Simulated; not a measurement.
# The substitutional impurity Au_Zn in ZnO (P6_3mc) at charge +1, part 2 of 2

How does the lattice of ZnO (P6_3mc) respond to Au_Zn at charge +1, and which states lie at the filling edge? The model is a cell of 72 host atoms with 1 Zn taken out and 1 Au put in.

Plane-wave PAW DFT, r2SCAN; relaxation and single points of a defect supercell at fixed charge in a uniform background.

So far: Set-up; Geometry, r2SCAN.

### 3. Levels and charges at this geometry

Level of this step: plane-wave PAW DFT, r2SCAN; single point of a charged defect supercell on the structure relaxed with r2SCAN; PAW set soft_1.

The relaxed structure is kept and the sampling changed to a 2×2×2 shifted mesh. This run also reports how far each state near the gap is spread, and the spin density at the nuclei.

The sampling is now a 2×2×2 shifted mesh.

The input, qp1_M2.point/input.yaml:

```yaml
crystal:
  checkpoint: "../qp1_M2.relax.run"
  host: checkpoint
total_charge: 1
basis:
  ecutwfc: 500
  xc_grid: 2
hamiltonian:
  xc: r2scan
  pseudopotentials: { kind: paw, paw: { folder: soft_1 } }
kpoints:
  mp_grid: { grid: [2, 2, 2], shift: [0.5, 0.5, 0.5] }
magnetization:
  spin_polarized: true
  initial_magnetization: 2
  spin_locking: { lock_magnetization: hard }
scf:
  occupations: { method: fermi_dirac, width: 0.01 }
  max_iter: 100
output:
  forces: true
  eigenvalues: true
  charged_corrections:
    epsilon: [5.3, 5.3, 5.34]
    static_epsilon: [10.07, 10.07, 10.93]
    defect_position: [0.444444, 0.555556, 0.500209]
  eigenstates: { localisation: true }
  populations: true
  efg: {}
checkpoint:
  read: "../qp1_M2.relax.run"
  write: "../qp1_M2.point.run"
  compress: false
  write_wavefunctions: false
  write_every: 100000
```

Command:

```
$ dft run input.yaml --threads 4 --pin off --max-ram 15073MiB --backend cpu --events-out ev --progress --plain --runs-dir out
```

Numbers of over 12 decimals in the logs are rounded to 6 here.

The program printed:

```text
[...]
crystal.checkpoint: the structure is that of <dir>, a `relax` run, at its step 7: its result, under r2scan at a charge of 1 e; 72 atoms read, 0 with a starting moment; crystal.structure_sha256 for this input is
Au: output.efg is read without spin–orbit coupling, which moves field gradients at and beside such atoms by some per cent and up to a factor of two; PAW files take it under magnetization.noncollinear and magnetization.spin_orbit
[...]
Crystal: 72 atoms, lattice volume = 850.248 Å³
Basis set: ecut = 500 eV, 21561 PW (Γ), exchange–correlation on 144×144×160 points (8 copies of the dense FFT grid, shifted against one another)
Bands: 400, of which v1, the nominal top of the filled ones, is band 327 counted from 1 (326 counted from 0)
Symmetry: 1 space group operations
[...]
k-points: 4 of 8 (time reversal used)
[...]
Stability of the state it starts from, as read at its close in the collinear treatment: not read, because the mixer in use, unlike msr1, does not test its closes by its own steps (another_mixer); its run was given moments
Starting moments: Σ|m| = 2 μB on 72 of 72 sites; this step starts from the density that it was given
[...]
SCF iter  10: F=-150059.139797 eV  HF=-150059.139797 eV  |F-HF|=9.40e-9  |Δ(HF+E_count)|=   7.57e-9  Δρ=1.59e-6 (↑1.53e-6 ↓1.59e-6)  dr2=4.76e-8  dr2_τ=6.49e-10  dr2_m=3.71e-10  M=2.000 μB ∫|m|=2.285 μB  ethr=1.52e-11  ⟨swp⟩=3.0  Hψ=8462  notcnv=0
SCF 1 converged in 10 iterations: F = -150059.139797 eV  dr2 = 4.76e-8
[...]
this state was not tested for a lower state beside it, because the mixer in use, unlike msr1, does not test its closes by its own steps (another_mixer; see scf.mixing.algorithm and scf.lower_state_search)
SCF converged after 10 iterations
Magnetization: 2.0000 μB (328.0000 up, 326.0000 down)
Absolute magnetization: 2.2922 μB (∫|ρ↑−ρ↓|, with the PAW one-centre terms)
[...]
Per-site moments (μB) at R_I (Å): [(0.000986153, 0.809677), (0.00119814, 0.809540), (0.00428502, 0.803434), [... 69 left out ...]
Free energy (F): -150059.139797 eV
[...]
Internal energy: -150059.139491 eV  (E = F + TS)
E sigma→0 (E₀):  -150059.139644 eV
Entropy (-TS):   -0.000306 eV (-0.004 meV/atom)
Fermi energy:    7.246814 (↑ 8.123132, ↓ 7.246802) eV
[...]
--- Forces (eV/Å), atoms counted from 1 ---
  atom   1  Zn    -0.01378406     0.00525315     0.01027927
  atom   2  Zn     0.00677173    -0.00549169     0.01074667
  [... 8 atoms left out ...]
  atom  11  O      0.01284432     0.05786397    -0.02427440
  [... 18 atoms left out ...]
  atom  30  Zn     0.00942960    -0.00882656     0.00773876
  [... 2 atoms left out ...]
  atom  33  Zn    -0.00072240     0.00183978     0.00005527
  [... 1 atom left out ...]
  atom  35  O     -0.00584389    -0.00119425    -0.01126349
  atom  36  O     -0.00145830     0.00587512    -0.00122404
  atom  37  Zn    -0.00780797     0.00285247     0.00033412
  atom  38  Au     0.01230906     0.00219838     0.00190025
  [... 1 atom left out ...]
  atom  40  O      0.00365409     0.00161301     0.01109501
  [... 2 atoms left out ...]
  atom  43  O     -0.04604679    -0.04527755    -0.02687943
  [... 18 atoms left out ...]
  atom  62  Zn     0.01802819    -0.00464763     0.00480275
  [... 10 atoms left out ...]
  max |Σ_I F_I| component: 1.59e-2 eV/Å
--- PAW observables at the nuclei: V_zz in 10²¹ V/m², potentials from the cell's mean, atoms counted from 1 ---
  [... 20 lines on atoms farther from the defect left out ...]
  atom  11  O  V_zz =    +5.124975   η = 0.0818   by run symmetry: allowed
            electrostatic potential = -623.633613 V   contact ρ = 2156.658264 e/Å³   contact ρ_s (e/Å³): all electrons +0.253089, valence +0.512772
  [... 36 lines on atoms farther from the defect left out ...]
  atom  30  Zn V_zz =    +1.547890   η = 0.8469   by run symmetry: allowed
[...]
atom  33  Zn V_zz =    +2.821803   η = 0.2623   by run symmetry: allowed
[...]
atom  35  O  V_zz =    +9.721785   η = 0.0015   by run symmetry: allowed
[...]
atom  36  O  V_zz =    -0.640769   η = 0.5743   by run symmetry: allowed
[...]
atom  37  Zn V_zz =    +1.982308   η = 0.8603   by run symmetry: allowed
[...]
atom  38  Au V_zz =   -32.866083   η = 0.6855   by run symmetry: allowed
[...]
atom  40  O  V_zz =    +9.692440   η = 0.0022   by run symmetry: allowed
[...]
atom  43  O  V_zz =    +5.150040   η = 0.1095   by run symmetry: allowed
[...]
atom  62  Zn V_zz =    +1.557958   η = 0.8684   by run symmetry: allowed
[...]
F Makov-Payne    = n/a  (the rows are of the electrons' constant alone; dft place-levels tells what screens the charge)
[...]
--- Band table (eV; the first three rows and the last of 8) ---
[...]
[... further k-points left out ...]
--- Löwdin populations: 72 sites ---
  site symbol       q [e]    m [muB]
     0     Zn     10.5111     0.0004
     1     Zn     10.5127     0.0005
  [... 8 atoms left out ...]
    10      O      7.1506     0.1615
  [... 18 atoms left out ...]
    29     Zn     10.5009     0.0061
  [... 2 atoms left out ...]
    32     Zn     10.5079     0.0031
  [... 1 atom left out ...]
    34      O      7.0979     0.3748
    35      O      7.2891     0.0304
    36     Zn     10.5056     0.0043
    37     Au     17.9249     0.6296
  [... 1 atom left out ...]
    39      O      7.0938     0.3739
  [... 2 atoms left out ...]
    42      O      7.1508     0.1622
  [... 18 atoms left out ...]
    61     Zn     10.5008     0.0062
  [... 10 atoms left out ...]
  spilling = 0.008957 (of n_electrons = 654.000000)
```

Run time: 7.7 min. Hardware: 4 threads of Arm Neoverse V1, shared host; peak memory 8.4 GiB.

Under r2SCAN at a 2×2×2 shifted mesh the largest force component on this structure is 0.06 eV/Å.

From eigenstates.tsv, first k-point; energies on the run's zero. The participation number counts the atoms that a state is spread over, of 72; bands count from 0.

```
spin  band  energy (eV)  occupation  participation  largest share on  share
down   320        6.663        1.00           51.8                O4   0.05
down   321        6.734        1.00           50.9               O63   0.04
down   322        6.752        1.00           54.8               O39   0.04
down   323        6.817        1.00           41.3              Au38   0.08
down   324        6.911        1.00           54.2               O55   0.03
down   325        6.957        1.00           54.9               O71   0.03
down   326        7.337        0.00            6.0              Au38   0.31
down   327        7.713        0.00            5.5              Au38   0.37
down   328        9.778        0.00           66.4              Au38   0.04
down   329       10.588        0.00           49.1              Au38   0.06
down   330       10.672        0.00           59.6              Zn22   0.03
  up   322        6.714        1.00           53.8               O63   0.04
  up   323        6.729        1.00           55.6               O56   0.03
  up   324        6.755        1.00           54.3              Au38   0.05
  up   325        6.819        1.00           28.5              Au38   0.13
  up   326        6.904        1.00           56.7               O51   0.03
  up   327        6.965        1.00           60.0               O55   0.03
  up   328        9.713        0.00           59.8              Au38   0.05
  up   329       10.471        0.00           39.6              Au38   0.09
  up   330       10.648        0.00           59.4              Zn22   0.03
  up   331       10.868        0.00           62.7              Zn13   0.03
  up   332       11.436        0.00           55.0              Au38   0.04
```

Under r2SCAN at the first k-point of a 2×2×2 shifted mesh, the highest filled state is spin up, spread over 60 of 72 atoms, and the lowest empty one, 0.37 eV above it, is spin down, spread over 6 of 72 atoms.

Löwdin populations of the atoms near the centre, and their excess over far atoms of the same element, which can also hold differences between inequivalent host sites (the log counts sites from 0):

```
atom  distance from the centre (Å)  electrons  excess
Au38                          0.40     17.925       -
 O35                          1.96      7.098  -0.210
 O40                          2.00      7.094  -0.214
 O11                          2.25      7.151  -0.157
 O43                          2.26      7.151  -0.157
Zn37                          3.20     10.506  -0.008
 O36                          3.20      7.289  -0.019
Zn30                          3.21     10.501  -0.013
```

The largest moments in the atoms' spheres: Au38 0.54, O35 0.31, O40 0.31, O43 0.13, O11 0.13, O36 0.03 μB.

Isotropic hyperfine couplings from the contact spin densities (Fermi contact term with core polarisation, no dipolar part), the largest:

```
atom  isotope  distance from the centre (Å)  contact spin density (e/Å³)  A (MHz)
 O40      17O                          2.00                        0.855    -38.4
 O35      17O                          1.96                        0.790    -35.5
 O43      17O                          2.26                        0.255    -11.4
 O11      17O                          2.25                        0.253    -11.4
 O36      17O                          3.20                        0.166     -7.5
Zn33     67Zn                          3.23                       -0.305     -6.3
Zn62     67Zn                          3.21                       -0.301     -6.3
Zn30     67Zn                          3.21                       -0.300     -6.2
Zn13     67Zn                          3.24                       -0.262     -5.4
Zn45     67Zn                          3.25                       -0.260     -5.4
```

From the caveats of place-levels on the r2SCAN run of this state at a 2×2×2 shifted mesh, each cut to its opening words:

- charge +1 (2 μB): flagged: stability check not made

### 4. What came out

| Item | Value |
| --- | --- |
| charge | +1 |
| total moment | 2.00 μB, locked in the input |
| energy over the lowest state of this charge, uncorrected | 0.05 eV |
| energy gained in the first finished relaxation of this state as set up | 2.66 eV, from the randomly displaced start |
| largest displacement from the ideal sites | 0.40 Å |
| neighbours of Au38 | O 2.07, O 2.07, O 2.22, O 2.24, Zn 3.01, Zn 3.02, O 3.02, Zn 3.04, Zn 3.04 Å |
| move of Au38 off its site | 0.40 Å |
| highest filled state at the first k-point | spin up, spread over 60 of 72 atoms |
| lowest empty state at the first k-point | 0.37 eV above it, spin down, spread over 6 of 72 atoms |
| largest moment in an atom's sphere | 0.54 μB on Au38 |

What this shows: At charge +1 the cell relaxes by 2.66 eV from its start (a figure that depends in part on that start) in its first finished relaxation; after the last one (r2SCAN) atoms stand up to 0.40 Å from the ideal sites; at the first k-point the highest filled state is spread over 60 of 72 atoms and the lowest empty one lies 0.37 eV above it. place-levels (r2SCAN) holds charge +1 at 0 μB (lowest) and 2 μB (0.06 eV over the lowest), and puts (+1/0) at -0.05 eV (with band filling) above the valence top, with a gap of 1.23 eV. Another run of this charge, with another spin or start, lies 0.05 eV lower under r2SCAN at a 2×2×2 shifted mesh, a margin that sampling or further relaxation can turn. The energy fell by 2.655 eV from the randomly displaced start; against the sites as typed, Au38 ends farthest off, by 0.40 Å, once the mean shift is taken out. Keep in mind: r2SCAN makes the gap too small and tends to spread out bound carriers; spin–orbit coupling, which can matter with heavy atoms, is left out.

[Logs are printed without paths, hosts, clocks, repeated set-up lines and the standing remarks that a program may print on its own settings, such as how far it seeks lower states.]

[Hosts, paths, dates, database ids (printed as entryN), source tags and the programs' standing remarks are cut or masked in the printed files.]

[A defect's name tells the site on which it was built; relaxed atoms can leave that site.]

[For some hosts the program warned that the k-mesh of the response run may be too coarse for force constants and the static dielectric constant; such warnings are not shown here.]
